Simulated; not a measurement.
# The self-interstitial Ga_i (4-fold void) in GaN (F-43m) at charge +2

Wanted: the geometry of Ga_i (4-fold void) at charge +2 in GaN (F-43m), and the states that it brings. We take a cell of 54 host atoms with 1 Ga put in.

Calculated with an electronic-structure code; plane-wave PAW DFT, r2SCAN and PBEsol; relaxation and single points of a defect supercell at fixed charge in a uniform background.

Most raw output is cut from this account.

### 1. The structure

The cell holds 55 atoms: 28 Ga and 27 N. Its edges and angles: a = 9.542 Å, b = 9.542 Å, c = 9.542 Å, α = 60.0°, β = 60.0°, γ = 60.0°. It derives from GaN (space group F-43m). Nearest the centre at fractional (0.167, 0.833, 0.833): Ga55 at 0.00 Å, N18 at 1.95 Å, N36 at 1.95 Å, N14 at 1.95 Å, N6 at 1.95 Å, Ga35 at 2.25 Å, Ga31 at 2.25 Å, Ga23 at 2.25 Å. The cell carries charge +2.

As a file:

```xyz
55
Lattice="0.0000 6.7473 6.7473 6.7473 0.0000 6.7473 6.7473 6.7473 0.0000" Properties=species:S:1:pos:R:3 pbc="T T T"
Ga    0.0000    0.0000    0.0000
N     1.1245    1.1245    1.1245
Ga    2.2491    2.2491    0.0000
N     3.3736    3.3736    1.1245
Ga    4.4982    4.4982    0.0000
N     5.6227    5.6227    1.1245
Ga    2.2491    0.0000    2.2491
N     3.3736    1.1245    3.3736
Ga    4.4982    2.2491    2.2491
N     5.6227    3.3736    3.3736
Ga    6.7473    4.4982    2.2491
N     7.8718    5.6227    3.3736
Ga    4.4982    0.0000    4.4982
N     5.6227    1.1245    5.6227
Ga    6.7473    2.2491    4.4982
N     7.8718    3.3736    5.6227
Ga    8.9964    4.4982    4.4982
N    10.1209    5.6227    5.6227
Ga    0.0000    2.2491    2.2491
N     1.1245    3.3736    3.3736
Ga    2.2491    4.4982    2.2491
N     3.3736    5.6227    3.3736
Ga    4.4982    6.7473    2.2491
N     5.6227    7.8718    3.3736
Ga    2.2491    2.2491    4.4982
N     3.3736    3.3736    5.6227
Ga    4.4982    4.4982    4.4982
N     5.6227    5.6227    5.6227
Ga    6.7473    6.7473    4.4982
N     7.8718    7.8718    5.6227
Ga    4.4982    2.2491    6.7473
N     5.6227    3.3736    7.8718
Ga    6.7473    4.4982    6.7473
N     7.8718    5.6227    7.8718
Ga    8.9964    6.7473    6.7473
N    10.1209    7.8718    7.8718
Ga    0.0000    4.4982    4.4982
N     1.1245    5.6227    5.6227
Ga    2.2491    6.7473    4.4982
N     3.3736    7.8718    5.6227
Ga    4.4982    8.9964    4.4982
N     5.6227   10.1209    5.6227
Ga    2.2491    4.4982    6.7473
N     3.3736    5.6227    7.8718
Ga    4.4982    6.7473    6.7473
N     5.6227    7.8718    7.8718
Ga    6.7473    8.9964    6.7473
N     7.8718   10.1209    7.8718
Ga    4.4982    4.4982    8.9964
N     5.6227    5.6227   10.1209
Ga    6.7473    6.7473    8.9964
N     7.8718    7.8718   10.1209
Ga    8.9964    8.9964    8.9964
N    10.1209   10.1209   10.1209
Ga   11.2455    6.7473    6.7473
```

The host's dielectric constants go in as inputs: 6.00 for the electrons alone, 10.56 with the ions, computed on the host (DFPT, PBEsol, on the r2SCAN cell), and a cell off the functional's own equilibrium shifts the ionic part.

The cell's shortest repeat is 9.5 Å.

The run is spin-polarised, with the moment locked to 1 μB.

### 2. Relaxation, r2SCAN

Each atom starts 0.05 Å or so off its site in a random direction: a symmetric start keeps its symmetry, and would miss off-centre moves and Jahn–Teller distortions. Forces are taken on a 2×2×2 shifted mesh. The cell holds 2 electrons fewer than the neutral one, with a uniform background that keeps it neutral on the whole. The electron count is odd, so at least one spin is unpaired; this run locks the moment at 1 μB.

qp2_M1.relax/input.yaml reads:

```yaml
crystal:
  lattice:
    - [0.0, 2.24909694, 2.24909694]
    - [2.24909694, 0.0, 2.24909694]
    - [2.24909694, 2.24909694, 0.0]
  atoms:
    - { symbol: Ga, position: [0.0, 0.0, 0.0] }
    - { symbol: "N", position: [0.25, 0.25, 0.25] }
  supercell: [3, 3, 3]
  defects:
    - { interstitial: { symbol: Ga, position: [0.166667, 0.833333, 0.833333] } }
total_charge: 2
basis:
  ecutwfc: 500
  xc_grid: 2
hamiltonian:
  xc: r2scan
  pseudopotentials: { kind: paw, paw: { folder: soft_1 } }
kpoints:
  mp_grid: { grid: [2, 2, 2], shift: [0.5, 0.5, 0.5] }
magnetization:
  spin_polarized: true
  initial_magnetization: 1
  spin_locking: { lock_magnetization: hard }
scf:
  occupations: { method: fixed }
  max_iter: 80
output:
  forces: true
  charged_corrections: { epsilon: 6.0, static_epsilon: 10.56 }
relax:
  f_tol: 0.02
  max_steps: 80
  random_displacement: { amplitude: 0.05, seed: 771 }
checkpoint:
  write: "../qp2_M1.relax.run"
  compress: false
  write_wavefunctions: true
  write_every: 100000
```

On the command line:

```bash
$ dft run input.yaml --threads 4 --pin off --max-ram 15073MiB --backend cpu --events-out ev --progress --plain --runs-dir out
```

Wall time 9.7 min (4 threads of Arm Neoverse V2, shared host); peak memory 6.2 GiB; 37 min of CPU time.

Relaxation path:

```tsv
step	energy less that of the first step (eV)	largest force component (eV/Å)
1	0.0000	6.8780
2	-3.6945	2.8813
3	-4.6279	0.0924
4	-4.6309	0.0148
5	-4.6309	0.0148
```

The atoms that moved most (Å, from the sites as typed, ahead of the random displacement, the mean shift of all atoms taken out):

```tsv
atom	dx	dy	dz	length
Ga31	0.000	0.228	0.001	0.228
Ga1	0.228	-0.001	0.002	0.228
Ga23	0.000	0.002	0.227	0.227
Ga13	-0.001	-0.002	-0.227	0.227
Ga5	0.000	-0.227	-0.001	0.227
Ga35	-0.226	0.000	-0.002	0.226
N32	0.026	0.031	0.026	0.048
N2	0.030	0.026	0.026	0.048
```

The largest force component ends at 0.0148 eV/Å, within the tolerance of 0.02 eV/Å. The energy fell by 4.63 eV, counted from the randomly displaced start.

Neighbours of Ga55 at the end:

```tsv
atom	distance (Å)
N14	1.930
N6	1.932
N36	1.932
N18	1.933
Ga5	2.475
Ga35	2.475
Ga23	2.476
Ga13	2.476
Ga1	2.478
Ga31	2.478
```

### 3. Levels and charges at this geometry

This run also reports how far each state near the gap is spread, and the spin density at the nuclei.

qp2_M1.point/input.yaml reads:

```yaml
crystal:
  checkpoint: "../qp2_M1.relax.run"
  host: checkpoint
total_charge: 2
basis:
  ecutwfc: 500
  xc_grid: 2
hamiltonian:
  xc: r2scan
  pseudopotentials: { kind: paw, paw: { folder: soft_1 } }
kpoints:
  mp_grid: { grid: [2, 2, 2], shift: [0.5, 0.5, 0.5] }
magnetization:
  spin_polarized: true
  initial_magnetization: 1
  spin_locking: { lock_magnetization: hard }
scf:
  occupations: { method: fixed }
  max_iter: 80
output:
  forces: true
  eigenvalues: true
  charged_corrections:
    epsilon: 6.0
    static_epsilon: 10.56
    defect_position: [0.166667, 0.833333, 0.833333]
  eigenstates: { localisation: true }
  populations: true
  efg: {}
checkpoint:
  read: "../qp2_M1.relax.run"
  write: "../qp2_M1.point.run"
  compress: false
  write_wavefunctions: false
  write_every: 100000
```

The job ended after 96 s (4 threads; peak memory 4.8 GiB; 5.9 min of CPU time).

From eigenstates.tsv, first k-point; energies on the run's zero. The participation number counts the atoms that a state is spread over, of 55; bands count from 0.

```tsv
spin	band	energy (eV)	occupation	participation	largest share on	share
down	242	9.030	1.00	23.7	N46	0.11
down	243	9.036	1.00	29.6	N16	0.05
down	244	9.257	1.00	35.3	N46	0.05
down	245	9.258	1.00	35.2	N46	0.05
down	246	9.725	1.00	31.7	N44	0.06
down	247	9.726	1.00	31.7	N40	0.06
down	248	12.442	0.00	47.5	Ga55	0.04
down	249	13.868	0.00	29.3	Ga55	0.10
down	250	14.150	0.00	40.2	Ga31	0.05
down	251	14.153	0.00	40.3	Ga23	0.05
down	252	14.190	0.00	29.8	N18	0.10
up	243	9.006	1.00	29.2	N16	0.05
up	244	9.224	1.00	34.9	N46	0.05
up	245	9.225	1.00	34.9	N46	0.05
up	246	9.693	1.00	31.1	N44	0.06
up	247	9.693	1.00	31.1	N40	0.06
up	248	12.320	1.00	43.6	Ga55	0.05
up	249	13.745	0.00	29.8	Ga55	0.11
up	250	14.053	0.00	37.7	Ga55	0.06
up	251	14.056	0.00	37.8	Ga55	0.06
up	252	14.068	0.00	28.3	N18	0.10
up	253	14.513	0.00	45.7	Ga17	0.06
```

Löwdin populations of the atoms near the centre, and their excess over far atoms of the same element, which can also hold differences between inequivalent host sites (the log counts sites from 0):

```tsv
atom	distance from the centre (Å)	electrons	excess
Ga55	0.00	12.219	0.079
N14	1.93	5.782	-0.006
N18	1.93	5.783	-0.005
N6	1.93	5.782	-0.006
N36	1.93	5.782	-0.006
Ga13	2.47	12.134	-0.005
Ga5	2.47	12.134	-0.005
Ga35	2.48	12.134	-0.005
```

The largest moments in the atoms' spheres: N18 0.05, N6 0.05, N36 0.05, N14 0.05, Ga55 0.02, N12 0.02 μB.

Isotropic hyperfine couplings from the contact spin densities (Fermi contact term with core polarisation, no dipolar part), the largest:

```tsv
atom	isotope	distance from the centre (Å)	contact spin density (e/Å³)	A (MHz)
Ga55	69Ga	0.00	6.07	968.3
Ga17	69Ga	3.94	2.32	370.4
Ga11	69Ga	3.94	2.02	322.3
Ga53	69Ga	3.94	2.02	322.0
Ga15	69Ga	3.93	2.01	320.4
Ga5	69Ga	2.47	0.901	143.6
Ga35	69Ga	2.48	0.901	143.6
Ga13	69Ga	2.47	0.893	142.3
Ga23	69Ga	2.48	0.824	131.3
Ga1	69Ga	2.48	0.814	129.8
```

### 4. Single point, PBEsol

PBEsol on the same structure is run to see how far the result rests on the functional, though not on the errors that semilocal functionals share. This run also reports how far each state near the gap is spread, and the spin density at the nuclei.

qp2_M1.pbesol/input.yaml reads:

```yaml
crystal:
  checkpoint: "../qp2_M1.relax.run"
  host: checkpoint
total_charge: 2
basis:
  ecutwfc: 420
  xc_grid: 2
hamiltonian:
  xc: pbesol
  pseudopotentials: { kind: paw, paw: { folder: soft_1 }, xc_functional: pbe }
kpoints:
  mp_grid: { grid: [2, 2, 2], shift: [0.5, 0.5, 0.5] }
magnetization:
  spin_polarized: true
  initial_magnetization: 1
  spin_locking: { lock_magnetization: hard }
scf:
  occupations: { method: fermi_dirac, width: 0.01 }
  max_iter: 80
output:
  forces: true
  eigenvalues: true
  charged_corrections:
    epsilon: 6.0
    static_epsilon: 10.56
    defect_position: [0.166667, 0.833333, 0.833333]
  eigenstates: { localisation: true }
  populations: true
  efg: {}
checkpoint:
  write: "../qp2_M1.pbesol.run"
  compress: false
  write_wavefunctions: false
  write_every: 100000
```

Elapsed: 2.1 min, on 4 threads; peak memory 3.8 GiB.

Under PBEsol at a 2×2×2 shifted mesh the largest force component on this structure is 0.04 eV/Å.

The largest moments in the atoms' spheres: N18 0.05, N6 0.04, N36 0.04, N14 0.04, Ga55 0.02, N12 0.02 μB.

Isotropic hyperfine couplings from the contact spin densities (Fermi contact term with core polarisation, no dipolar part), the largest:

```tsv
atom	isotope	distance from the centre (Å)	contact spin density (e/Å³)	A (MHz)
Ga55	69Ga	0.00	5.20	828.4
Ga17	69Ga	3.94	2.05	326.9
Ga11	69Ga	3.94	1.81	289.2
Ga53	69Ga	3.94	1.81	289.1
Ga15	69Ga	3.93	1.81	287.9
```

From the caveats of place-levels on the r2SCAN run of this state at a 2×2×2 shifted mesh, each cut to its opening words:

- charge +2 (1 μB): it parts from the run at its places by a charge that spreads by about 2.3 Å along one vector (1.3 Å or more is wide), by its potential at epsilon 6, taken for [...]
- charge +2 (1 μB): a band-filling correction moves a carrier to the host's band edge, which changes its energy by -0.006 eV
- charge +2 (1 μB): its alignment with the host at atomic sites is doubtful: the mean over the far sites moves by -0.0722 eV from their farther parts to their nearer, more than [...]
- charge +2 (1 μB): flagged: stability check not made

### 5. What came out

```json
{
  "charge": "+2",
  "total moment": "1.00 μB, locked in the input",
  "energy gained in the first finished relaxation of this state as set up": "4.63 eV, from the start as set up",
  "largest displacement from the places given at the start (r2SCAN)": "0.23 Å",
  "neighbours of Ga55 (r2SCAN)": "N 1.93, N 1.93, N 1.93, N 1.93, Ga 2.47, Ga 2.47, Ga 2.48, Ga 2.48, Ga 2.48, Ga 2.48 Å",
  "states at the filling edge (r2SCAN, 2×2×2 shifted mesh)": "highest filled above lowest empty",
  "states at the filling edge (PBEsol, 2×2×2 shifted mesh)": "highest filled above lowest empty"
}
```

**Reading.** At charge +2 the cell relaxes by 4.63 eV from its start (a figure that depends in part on that start) in its first finished relaxation; after the last one (r2SCAN) atoms stand up to 0.23 Å from the places given at the start. place-levels (r2SCAN) holds charge +2 at 1 μB, and puts (+3/+2) at 2.22 eV (with band filling) (no change of the lowest state) and (+2/+1) at 2.22 eV (with band filling) (no change of the lowest state) above the valence top, with a gap of 2.17 eV. The energy fell by 4.631 eV from the randomly displaced start; against the sites as typed, Ga31 ends farthest off, by 0.23 Å, once the mean shift is taken out. Against a neutral run at the same places, place-levels reads the difference in charge as wide (2.32 Å where it is widest against the cell, wide from 1.35 Å); the carrier so read can be that of either run. Under r2SCAN at a 2×2×2 shifted mesh, the highest filled level lies above the lowest empty one, over k-points or spin channels, which fixed occupations don't describe. Under r2SCAN at a 2×2×2 shifted mesh, the place-levels run that reads this state adds a band-filling term of -0.01 eV, which it does where it finds carriers beyond a band edge of the host. Under r2SCAN the spin or a carrier reads as spread out; as far as it is, those hyperfine couplings shrink as the cell grows and aren't those of a centre alone. Under PBEsol at a 2×2×2 shifted mesh, the highest filled level lies above the lowest empty one, over k-points or spin channels, under a smearing of 0.01 eV. Under PBEsol at a 2×2×2 shifted mesh, the place-levels run that reads this state adds a band-filling term of -0.08 eV, which it does where it finds carriers beyond a band edge of the host. Limits (r2SCAN results): r2SCAN makes the gap too small and tends to spread out bound carriers.

[Logs are printed without paths, hosts, clocks, repeated set-up lines and the standing remarks that a program may print on its own settings, such as how far it seeks lower states.]

[Hosts, paths, dates, database ids (printed as entryN), source tags and the programs' standing remarks are cut or masked in the printed files.]

[A defect's name tells the site on which it was built; relaxed atoms can leave that site.]

[For some hosts the program warned that the k-mesh of the response run may be too coarse for force constants and the static dielectric constant; such warnings are not shown here.]
